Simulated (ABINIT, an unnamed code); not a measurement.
# Nb (Im-3m): electron-phonon coupling, part 3 of 7

Wanted: the coupling constant λ of Nb (Im-3m) at ambient pressure.

ABINIT 10.8.3; DFT PBE, scalar-relativistic, plane waves, PseudoDojo norm-conserving pseudopotentials.

So far. Step 3 (Relaxing the cell and atoms): The volume changes by -1.5 % in this run and stands -1.5 % from the first cell. Step 4 (Self-consistent run for the response): The cell stands at -0.57 GPa: the relaxation ran with a smoothed and higher cutoff, and the difference is a stress of the finite basis. The relaxed cell has a = 3.311 Å (conventional setting).

The database entry behind the starting cell differs from later determinations by our own check (about 0.8 % long, hydrogen-cycled sample), so it need not match the best structure at ambient conditions.

### 7. Dispersion

anaddb transforms the dynamical matrices to force constants and back along the path; points of the mesh come back as solved, but for the sum rule and, in polar crystals, the LO-TO term at Γ; the rest is interpolation.

The input, anaddb.abi:

```
ddb_filepath "all_DDB"
output_file "anaddb.abo"
outdata_prefix "anaddb"
ifcflag 1
ngqpt 6 6 6
nqshft 1
q1shft 0.0 0.0 0.0
asr 1
chneut 0
dipdip 0
dipquad 0
quadquad 0
enunit 0
eivec 0
nph1l 62
qph1l 
    0.0 0.0 0.0 1.0
    0.05 -0.05 0.05 1.0
    0.1 -0.1 0.1 1.0
    0.15 -0.15 0.15 1.0
    0.2 -0.2 0.2 1.0
    0.25 -0.25 0.25 1.0
    0.3 -0.3 0.3 1.0
    0.35 -0.35 0.35 1.0
    0.4 -0.4 0.4 1.0
    0.45 -0.45 0.45 1.0
    0.5 -0.5 0.5 1.0
    0.45 -0.45 0.5 1.0
    0.4 -0.4 0.5 1.0
    0.35 -0.35 0.5 1.0
    0.3 -0.3 0.5 1.0
    0.25 -0.25 0.5 1.0
    0.2 -0.2 0.5 1.0
    0.15 -0.15 0.5 1.0
    0.1 -0.1 0.5 1.0
    0.05 -0.05 0.5 1.0
    0.0 0.0 0.5 1.0
    0.0 0.0 0.45 1.0
    0.0 0.0 0.4 1.0
    0.0 0.0 0.35 1.0
    0.0 0.0 0.3 1.0
    0.0 0.0 0.25 1.0
    0.0 0.0 0.2 1.0
    0.0 0.0 0.15 1.0
    0.0 0.0 0.1 1.0
    0.0 0.0 0.05 1.0
    0.0 0.0 0.0 1.0
    0.025 0.025 0.025 1.0
    0.05 0.05 0.05 1.0
    0.075 0.075 0.075 1.0
    0.1 0.1 0.1 1.0
    0.125 0.125 0.125 1.0
    0.15 0.15 0.15 1.0
    0.175 0.175 0.175 1.0
    0.2 0.2 0.2 1.0
    0.225 0.225 0.225 1.0
    0.25 0.25 0.25 1.0
    0.275 0.175 0.275 1.0
    0.3 0.1 0.3 1.0
    0.325 0.025 0.325 1.0
    0.35 -0.05 0.35 1.0
    0.375 -0.125 0.375 1.0
    0.4 -0.2 0.4 1.0
    0.425 -0.275 0.425 1.0
    0.45 -0.35 0.45 1.0
    0.475 -0.425 0.475 1.0
    0.5 -0.5 0.5 1.0
    0.25 0.25 0.25 1.0
    0.225 0.225 0.275 1.0
    0.2 0.2 0.3 1.0
    0.175 0.175 0.325 1.0
    0.15 0.15 0.35 1.0
    0.125 0.125 0.375 1.0
    0.1 0.1 0.4 1.0
    0.075 0.075 0.425 1.0
    0.05 0.05 0.45 1.0
    0.025 0.025 0.475 1.0
    0.0 0.0 0.5 1.0
```

The input, mrgddb.in:

```
all_DDB
merged
16
dfpt_gammao_DDB
dfpt_qo_DS1_DDB
dfpt_qo_DS2_DDB
dfpt_qo_DS3_DDB
dfpt_qo_DS4_DDB
dfpt_qo_DS5_DDB
dfpt_qo_DS6_DDB
dfpt_qo_DS7_DDB
dfpt_qo_DS8_DDB
dfpt_qo_DS9_DDB
dfpt_qo_DS10_DDB
dfpt_qo_DS11_DDB
dfpt_qo_DS12_DDB
dfpt_qo_DS13_DDB
dfpt_qo_DS14_DDB
dfpt_qo_DS15_DDB
```

Command:

```sh
$ mrgddb < mrgddb.in > mrgddb.log
$ OMP_NUM_THREADS=1 anaddb anaddb.abi > anaddb.log
```

Numbers of over 12 decimals in the logs are rounded to 6 here.

anaddb.abo, the main output file:

```text
[banners, grids, parts of the stress and lines that vanish by symmetry left out]
-outvars_anaddb: echo values of input variables ----------------------

 Flags :
[...]
Phonon wavevector (reduced coordinates) :  0.00000  0.00000  0.00000
 Phonon energies in Hartree :
[...]
Phonon frequencies in cm-1    :
-  0.000000E+00  0.000000E+00  0.000000E+00
[...]
Phonon wavevector (reduced coordinates) :  0.05000 -0.05000  0.05000
 Phonon energies in Hartree :
[...]
Phonon frequencies in cm-1    :
-  2.034388E+01  2.034388E+01  5.199337E+01
[...]
Phonon wavevector (reduced coordinates) :  0.10000 -0.10000  0.10000
 Phonon energies in Hartree :
[...]
Phonon frequencies in cm-1    :
-  3.652638E+01  3.652638E+01  1.014864E+02
[...]
Phonon wavevector (reduced coordinates) :  0.15000 -0.15000  0.15000
 Phonon energies in Hartree :
[...]
Phonon frequencies in cm-1    :
-  5.060809E+01  5.060809E+01  1.466681E+02
  Phonon wavevector (reduced coordinates) :  0.20000 -0.20000  0.20000
 Phonon energies in Hartree :
[...]
Phonon frequencies in cm-1    :
-  7.317964E+01  7.317964E+01  1.814816E+02
  Phonon wavevector (reduced coordinates) :  0.25000 -0.25000  0.25000
 Phonon energies in Hartree :
[...]
Phonon frequencies in cm-1    :
-  1.090266E+02  1.090266E+02  1.967978E+02
  Phonon wavevector (reduced coordinates) :  0.30000 -0.30000  0.30000
 Phonon energies in Hartree :
[...]
Phonon frequencies in cm-1    :
-  1.494600E+02  1.494600E+02  1.923047E+02
  Phonon wavevector (reduced coordinates) :  0.35000 -0.35000  0.35000
 Phonon energies in Hartree :
[...]
Phonon frequencies in cm-1    :
-  1.833835E+02  1.833835E+02  1.846315E+02
  Phonon wavevector (reduced coordinates) :  0.40000 -0.40000  0.40000
 Phonon energies in Hartree :
[...]
Phonon frequencies in cm-1    :
-  1.925137E+02  2.052927E+02  2.052927E+02
  Phonon wavevector (reduced coordinates) :  0.45000 -0.45000  0.45000
 Phonon energies in Hartree :
[...]
Phonon frequencies in cm-1    :
-  2.103355E+02  2.160505E+02  2.160505E+02
  Phonon wavevector (reduced coordinates) :  0.50000 -0.50000  0.50000
 Phonon energies in Hartree :
[...]
Phonon frequencies in cm-1    :
-  2.190724E+02  2.190724E+02  2.190724E+02
  Phonon wavevector (reduced coordinates) :  0.45000 -0.45000  0.50000
 Phonon energies in Hartree :
[...]
Phonon frequencies in cm-1    :
-  2.141019E+02  2.176499E+02  2.179771E+02
  Phonon wavevector (reduced coordinates) :  0.40000 -0.40000  0.50000
 Phonon energies in Hartree :
[...]
Phonon frequencies in cm-1    :
-  2.005217E+02  2.135003E+02  2.145807E+02
  Phonon wavevector (reduced coordinates) :  0.35000 -0.35000  0.50000
 Phonon energies in Hartree :
[...]
Phonon frequencies in cm-1    :
-  1.820564E+02  2.070611E+02  2.089413E+02
[...]
Phonon wavevector (reduced coordinates) :  0.17500  0.17500  0.32500
 Phonon energies in Hartree :
[...]
Phonon frequencies in cm-1    :
-  1.530843E+02  1.604970E+02  1.763506E+02
  Phonon wavevector (reduced coordinates) :  0.15000  0.15000  0.35000
 Phonon energies in Hartree :
[...]
Phonon frequencies in cm-1    :
-  1.482595E+02  1.583420E+02  1.809900E+02
  Phonon wavevector (reduced coordinates) :  0.12500  0.12500  0.37500
 Phonon energies in Hartree :
[...]
Phonon frequencies in cm-1    :
-  1.470401E+02  1.556774E+02  1.849608E+02
  Phonon wavevector (reduced coordinates) :  0.10000  0.10000  0.40000
 Phonon energies in Hartree :
[...]
Phonon frequencies in cm-1    :
-  1.503146E+02  1.524640E+02  1.874397E+02
  Phonon wavevector (reduced coordinates) :  0.07500  0.07500  0.42500
 Phonon energies in Hartree :
[...]
Phonon frequencies in cm-1    :
-  1.488857E+02  1.569472E+02  1.881312E+02
  Phonon wavevector (reduced coordinates) :  0.05000  0.05000  0.45000
 Phonon energies in Hartree :
[...]
Phonon frequencies in cm-1    :
-  1.454444E+02  1.644440E+02  1.874570E+02
  Phonon wavevector (reduced coordinates) :  0.02500  0.02500  0.47500
 Phonon energies in Hartree :
[...]
Phonon frequencies in cm-1    :
-  1.428927E+02  1.701813E+02  1.863779E+02
  Phonon wavevector (reduced coordinates) :  0.00000  0.00000  0.50000
 Phonon energies in Hartree :
[...]
Phonon frequencies in cm-1    :
-  1.419433E+02  1.723113E+02  1.858791E+02
-
```

This step gave:

```yaml
lowest_frequency_on_the_path: 0 cm⁻¹
```

Anaddb. Phonon branches along the path, in cm⁻¹:

```
    point  branch 1  branch 2  branch 3
        Γ         0         0         0
  halfway       109       109       197
        H       219       219       219
  halfway       151       191       195
        N       142       172       186
  halfway        72        96       137
        Γ         0         0         0
  halfway        94        94       168
        P       166       166       166
  halfway       130       181       181
        H       219       219       219
jump to P       166       166       166
  halfway       147       156       185
        N       142       172       186
```

The phonon branches as a text plot (rows in cm⁻¹):

```
    215 |          ****                                 ***
    205 |         *    **                              *
    196 |     *** *   * **                   *          *
    187 |        *       ******             * *       *       ***
    178 |    *         *   *   *                    **      **
    169 |                   *** *          *   *****   *   *   **
    160 |               *                      * *         ***
    151 |   *   *        *     *              *   *   *     ***
    142 |                 *****  *        *                    **
    132 |                      *             *     * *
    123 |                       * *                 *
    114 |                                *  *
    105 |  *  **
     96 |                        * *       *
     87 |
     78 |    *                    *     * *
     68 |                        *  *
     59 |                          *     *
     50 | * *                     *
     41 |                          *   **
     32 |  *                        **
     23 | *                            *
     14 |                            *
      5 |*                            *
         Γ           H       N        Γ         P        H|P    N
```

All branches are real along the path.

### 8. Sums over the zone

Sums over the zone need many more wavevectors than were solved, so the interpolation is sampled on a dense mesh.

The input, anaddb.abi:

```
ddb_filepath "all_DDB"
output_file "anaddb.abo"
outdata_prefix "anaddb"
ifcflag 1
ngqpt 6 6 6
nqshft 1
q1shft 0.0 0.0 0.0
asr 1
chneut 0
dipdip 0
dipquad 0
quadquad 0
prtdos 2
ng2qpt 19 19 19
dosdeltae 4.5563e-06
ntemper 11
temperinc 100.0
tempermin 0.0
```

Command:

```sh
$ OMP_NUM_THREADS=1 anaddb anaddb.abi > anaddb.log
```

anaddb.abo, the main output file:

```text
-outvars_anaddb: echo values of input variables ----------------------

 Flags :
     ifcflag         1
 Miscellaneous information :
         asr         1
      chneut         0
 Interatomic Force Constants Inputs :
      dipdip         0
     dipquad         0
    quadquad         0
      ifcana         0
      ifcout         0
 Description of grid 1 :
        brav         1
       ngqpt         6         6         6
      nqshft         1
      q1shft
                     0.00000000E+00  0.00000000E+00  0.00000000E+00
 Phonon DOS information :
   dosdeltae  4.55630000E-06
    dossmear  4.55633525E-06
 Description of grid 2 (Fourier interp. or BZ sampling):
      ng2qpt        19        19        19
      ngrids         4
      q2shft         0.00000000E+00  0.00000000E+00  0.00000000E+00

================================================================================

 read the DDB information and perform some checks

  ==== Info on the Cryst% object ====
 Real(R)+Recip(G) space primitive vectors, cartesian coordinates (Bohr,Bohr^-1):
 R(1)= -3.1282852  3.1282852  3.1282852  G(1)=  0.0000000  0.1598320  0.1598320
 R(2)=  3.1282852 -3.1282852  3.1282852  G(2)=  0.1598320  0.0000000  0.1598320
 R(3)=  3.1282852  3.1282852 -3.1282852  G(3)=  0.1598320  0.1598320  0.0000000
 Unit cell volume ucvol=  1.2245570E+02 bohr^3
 Angles (23,13,12)=  1.09471221E+02  1.09471221E+02  1.09471221E+02 degrees
 Time-reversal symmetry is present
 Reduced atomic positions [iatom, xred, symbol]:
    1)    0.0000000  0.0000000  0.0000000  Nb

 DDB file with 16 blocks has been read.

================================================================================

 Calculation of the interatomic forces

       Homogeneous q point set in the B.Z.
 Grid q points  :      216
 greater than 80, so only write 20 of them
  1)   0.00000000E+00  0.00000000E+00  0.00000000E+00
  2)   1.66666667E-01  0.00000000E+00  0.00000000E+00
  3)   3.33333333E-01  0.00000000E+00  0.00000000E+00
  4)   5.00000000E-01  0.00000000E+00  0.00000000E+00
  5)  -3.33333333E-01  0.00000000E+00  0.00000000E+00
  6)  -1.66666667E-01  0.00000000E+00  0.00000000E+00
  7)   0.00000000E+00  1.66666667E-01  0.00000000E+00
  8)   1.66666667E-01  1.66666667E-01  0.00000000E+00
  9)   3.33333333E-01  1.66666667E-01  0.00000000E+00
 10)   5.00000000E-01  1.66666667E-01  0.00000000E+00
 11)  -3.33333333E-01  1.66666667E-01  0.00000000E+00
 12)  -1.66666667E-01  1.66666667E-01  0.00000000E+00
 13)   0.00000000E+00  3.33333333E-01  0.00000000E+00
 14)   1.66666667E-01  3.33333333E-01  0.00000000E+00
 15)   3.33333333E-01  3.33333333E-01  0.00000000E+00
 16)   5.00000000E-01  3.33333333E-01  0.00000000E+00
 17)  -3.33333333E-01  3.33333333E-01  0.00000000E+00
 18)  -1.66666667E-01  3.33333333E-01  0.00000000E+00
 19)   0.00000000E+00  5.00000000E-01  0.00000000E+00
 20)   1.66666667E-01  5.00000000E-01  0.00000000E+00

 The interatomic forces have been obtained

================================================================================

 Calculation of phonon density of states

 Average speed of sound partial sums:     0.1314127170E-02 (at units)
-                                   =           2.8749 [km/s]

 Debye frequency from partial sums:     0.1031481380E-02 (Ha)
-                                 =     0.6786821447E+01 (THz)
-Debye temperature from partial sums:     0.3257160582E+03 (K)

 Average speed of sound:     0.1226672154E-02 (at units)
-                      =           2.6836 [km/s]

 Debye frequency from DOS:     0.9628364095E-03 (Ha)
-                        =     0.6335159242E+01 (THz)
-Debye temperature from DOS:     0.3040396911E+03 (K)

-
```

Read from the output:

```yaml
share_of_modes_beyond_3i_cm_minus1_on_the_dense_interpolated_mesh: 0
zero_point_energy_per_atom: 27.41 meV
heat_capacity_at_300_k: 23.86 J/(mol atoms K)
vibrational_entropy_at_300_k: 35.36 J/(mol atoms K)
```

The phonon density of states has structure finer than the step of the table below, so its rows give means over 10 cm⁻¹, whole bins alone (the curve runs from -30 to 249 cm⁻¹). Peaks (cm⁻¹: height): 141.0: 0.0508, 191.0: 0.0707.

Tetrahedra. The phonon density of states by wavenumber; means over each step:

```
wavenumber (cm⁻¹)  phonon density of states (1/cm⁻¹/cell)
                0                                  3.0e-6
               10                                  6.8e-5
               20                                  4.6e-4
               30                                 0.00125
               40                                 0.00243
               50                                 0.00372
               60                                 0.00481
               70                                 0.00590
               80                                 0.00707
               90                                 0.00833
              100                                 0.00979
              110                                  0.0118
              120                                  0.0154
              130                                  0.0281
              140                                  0.0392
              150                                  0.0250
              160                                  0.0232
              170                                  0.0184
              180                                  0.0229
              190                                  0.0571
              200                                 0.00921
              210                                 0.00435
              220                                  6.5e-4
              230                                       0
```

Harmonic thermodynamic functions per atom, summed over the density of states scaled to three modes an atom; melting is ignored. Thermodynamic functions:

```
T (K)  F_vib (meV/atom)  S (J/mol-atom/K)  C_V (J/mol-atom/K)
    0             27.41                 0                   0
   50             26.97             3.128               7.479
  100             23.14             11.79               17.25
  200              3.08             25.91               22.61
  300            -28.96             35.36               23.86
  400            -69.36              42.3               24.33
  500            -116.1             47.75               24.55
  600              -168             52.24               24.67
  700            -224.2             56.05               24.74
  800              -284             59.35               24.79
  900            -347.1             62.27               24.82
 1000              -413             64.89               24.84
```

At 300 K the heat capacity has reached 96 % of the Dulong-Petit value.

### 9. Levels on a dense mesh

The coupling is a sum over pairs of states at the Fermi level and needs a much denser mesh than the density does.

The input, nscf.abi:

```
# bands on a dense mesh
iscf -2
getden_filepath "gso_DEN"
tolwfr 1.0d-16
nbdbuf 2
prtwf 1

# basis, mesh and filling
ecut 37.0
ngkpt 24 24 24
nshiftk 1
shiftk 0.0 0.0 0.0
istwfk *1
occopt 7
tsmear 0.01
nband 12
nstep 100
diemac 1000000.0
prtebands 0
prtgsr 0

# cell and atoms
acell 5.418348829 5.418348829 5.418348829
rprim 
    -0.5773502692 0.5773502692 0.5773502692
    0.5773502692 -0.5773502692 0.5773502692
    0.5773502692 0.5773502692 -0.5773502692
ntypat 1
znucl 41
natom 1
typat 1
xred 
    0.0 0.0 0.0
pp_dirpath "./pseudo"
pseudos "Nb.upf"
```

Command:

```sh
$ OMP_NUM_THREADS=1 mpirun -n 16 abinit nscf.abi > nscf.log
```

nscf.abo, the main output file:

```text
[banners, grids, parts of the stress and lines that vanish by symmetry left out]
- input  file    -> nscf.abi
- output file    -> nscf.abo
- root for input  files -> nscfi
[...]
Symmetries : space group Im -3 m (#229); Bravais cI (body-center cubic)
[...]
mpw =        1337          nfft =       27000          nkpt =         413
[...]
== DATASET  1 ==================================================================
[...]
cutoff_energies: {ecut:  37.0, pawecutdg:  -1.0, }
[...]
-outvars: echo values of variables after computation
            acell      5.4183488290E+00  5.4183488290E+00  5.4183488290E+00 Bohr
================================================================================
```

[end of part 3 of 7]

[Host names and launcher messages were left out of these logs when they were recorded.]

[Logs are printed without paths, hosts, clocks, repeated set-up lines and the standing remarks that a program may print on its own settings, such as how far it seeks lower states.]

[Hosts, paths, dates, database ids (printed as entryN), source tags and the programs' standing remarks are cut or masked in the printed files.]
